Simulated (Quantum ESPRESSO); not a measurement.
The N K edge of atom 1 in Li2HN (Imm2), with 1 H at 1.03 Å, 2 Li at 2.11 Å, 4 Li at 2.14 Å and 2 Li at 2.54 Å (9-fold, site symmetry mm2), was computed in 2 ways: full core hole (charged cell) and no core hole. Program and functional: Quantum ESPRESSO XSpectra, PBEsol, Lorentzian half width 0.3 eV up to 4 eV, rising linearly to 2.5 eV at 25 eV; cells of 4 and 16 atoms (the run without a hole in the smaller).

Each run is counted from its own lowest empty level or Fermi level and scaled to a mean of 1 over its first 20 eV. (XSpectra's own axis starts at xe0, in the gap; it has been shifted.)

| E (eV) | run 1 | run 2 |
| --- | --- | --- |
| -2.0 | 0.03 | 0.04 |
| -1.5 | 0.04 | 0.06 |
| -1.0 | 0.05 | 0.07 |
| -0.5 | 0.08 | 0.11 |
| 0.0 | 0.13 | 0.20 |
| 0.5 | 0.27 | 0.48 |
| 1.0 | 0.53 | 0.94 |
| 1.5 | 0.87 | 1.71 |
| 2.0 | 1.15 | 1.21 |
| 2.5 | 1.13 | 1.05 |
| 3.0 | 0.75 | 1.03 |
| 3.5 | 0.72 | 1.02 |
| 4.0 | 0.99 | 1.34 |
| 4.5 | 1.19 | 1.78 |
| 5.0 | 1.31 | 1.80 |
| 5.5 | 1.47 | 1.64 |
| 6.0 | 1.67 | 1.62 |
| 6.5 | 1.87 | 1.76 |
| 7.0 | 1.88 | 1.68 |
| 7.5 | 1.73 | 1.48 |
| 8.0 | 1.56 | 1.25 |
| 8.5 | 1.40 | 1.05 |
| 9.0 | 1.24 | 0.90 |
| 9.5 | 1.06 | 0.79 |
| 10.0 | 0.90 | 0.69 |
| 10.5 | 0.79 | 0.62 |
| 11.0 | 0.72 | 0.59 |
| 11.5 | 0.67 | 0.58 |
| 12.0 | 0.64 | 0.58 |
| 12.5 | 0.63 | 0.58 |
| 13.0 | 0.66 | 0.60 |
| 13.5 | 0.71 | 0.65 |
| 14.0 | 0.78 | 0.72 |
| 14.5 | 0.84 | 0.80 |
| 15.0 | 0.89 | 0.86 |
| 15.5 | 0.92 | 0.89 |
| 16.0 | 0.95 | 0.90 |
| 16.5 | 0.98 | 0.91 |
| 17.0 | 0.99 | 0.91 |
| 17.5 | 0.99 | 0.89 |
| 18.0 | 0.95 | 0.86 |
| 18.5 | 0.91 | 0.81 |
| 19.0 | 0.87 | 0.76 |
| 19.5 | 0.83 | 0.72 |
| 20.0 | 0.79 | 0.69 |
| 20.5 | 0.77 | 0.66 |
| 21.0 | 0.75 | 0.64 |
| 21.5 | 0.74 | 0.62 |
| 22.0 | 0.73 | 0.61 |
| 22.5 | 0.72 | 0.61 |
| 23.0 | 0.71 | 0.60 |
| 23.5 | 0.70 | 0.59 |
| 24.0 | 0.68 | 0.58 |
| 24.5 | 0.67 | 0.57 |
| 25.0 | 0.65 | 0.55 |
| 25.5 | 0.64 | 0.54 |
| 26.0 | 0.62 | 0.52 |
| 26.5 | 0.60 | 0.51 |
| 27.0 | 0.58 | 0.50 |
| 27.5 | 0.56 | 0.48 |
| 28.0 | 0.55 | 0.47 |
| 28.5 | 0.53 | 0.46 |
| 29.0 | 0.52 | 0.46 |
| 29.5 | 0.51 | 0.45 |
| 30.0 | 0.51 | 0.45 |
| 30.5 | 0.50 | 0.45 |
| 31.0 | 0.50 | 0.45 |
| 31.5 | 0.49 | 0.45 |
| 32.0 | 0.49 | 0.45 |

**Question.** Which run is which?

Run 1: no core hole (area from −2 to 6 eV 5.8, main maxima 2.3 eV (1.25), 6.8 eV (1.90) and 17.1 eV (1.00)). Run 2: full core hole (charged cell) (area from −2 to 6 eV 7.6, main maxima 1.5 eV (1.71), 2.7 eV (1.06), 4.8 eV (1.84) and 6.5 eV (1.76)). With each curve scaled to its own mean, the area from −2 to 6 eV with the hole is 7.6 against 5.8, and the centre of weight from −1 to 20 eV moves by -0.8 eV: the hole pulls the absorber's empty states down.

Measured cost of this study's runs, whether or not they are used above (PBEsol, Li2HN, cutoff 50 Ry), on shared hosts:

| program | run | atoms | k-mesh | core hole | hardware | wall time |
| --- | --- | --- | --- | --- | --- | --- |
| Quantum ESPRESSO's pw.x | SCF | 4 | 11×11×11 | – | 4 MPI ranks of Intel Xeon 6975P-C (Granite Rapids) | 7.9 s |
| Quantum ESPRESSO's xspectra.x | a stored spectrum broadened anew | 4 | 9×9×9 | – | 1 thread of Intel Xeon 6975P-C (Granite Rapids) | 17 s |
| Quantum ESPRESSO's pw.x | SCF | 16 | 4×4×4 | FCH | 4 MPI ranks of Intel Xeon 6975P-C (Granite Rapids) | 15 s |
| Quantum ESPRESSO's xspectra.x | a stored spectrum broadened anew | 16 | 5×5×5 | FCH | 1 thread of Intel Xeon 6975P-C (Granite Rapids) | 5.3 s |

Each time is that of one step. Some steps read the files of earlier runs, which need not all be listed here.

[Hosts, paths, dates, database ids (printed as entryN), source tags and the programs' standing remarks are cut or masked in the printed files.]

[Lists of maxima count a maximum above −3 eV only where it reaches 4 % of the highest in the window and stands out from its surroundings by 2 % of it (1.5 % where it reaches 55 %); shoulders and weaker maxima are passed over, and of the rest the first, up to two pre-edge ones and the few strongest are named.]

[This study's Quantum ESPRESSO runs used version 7.5.]
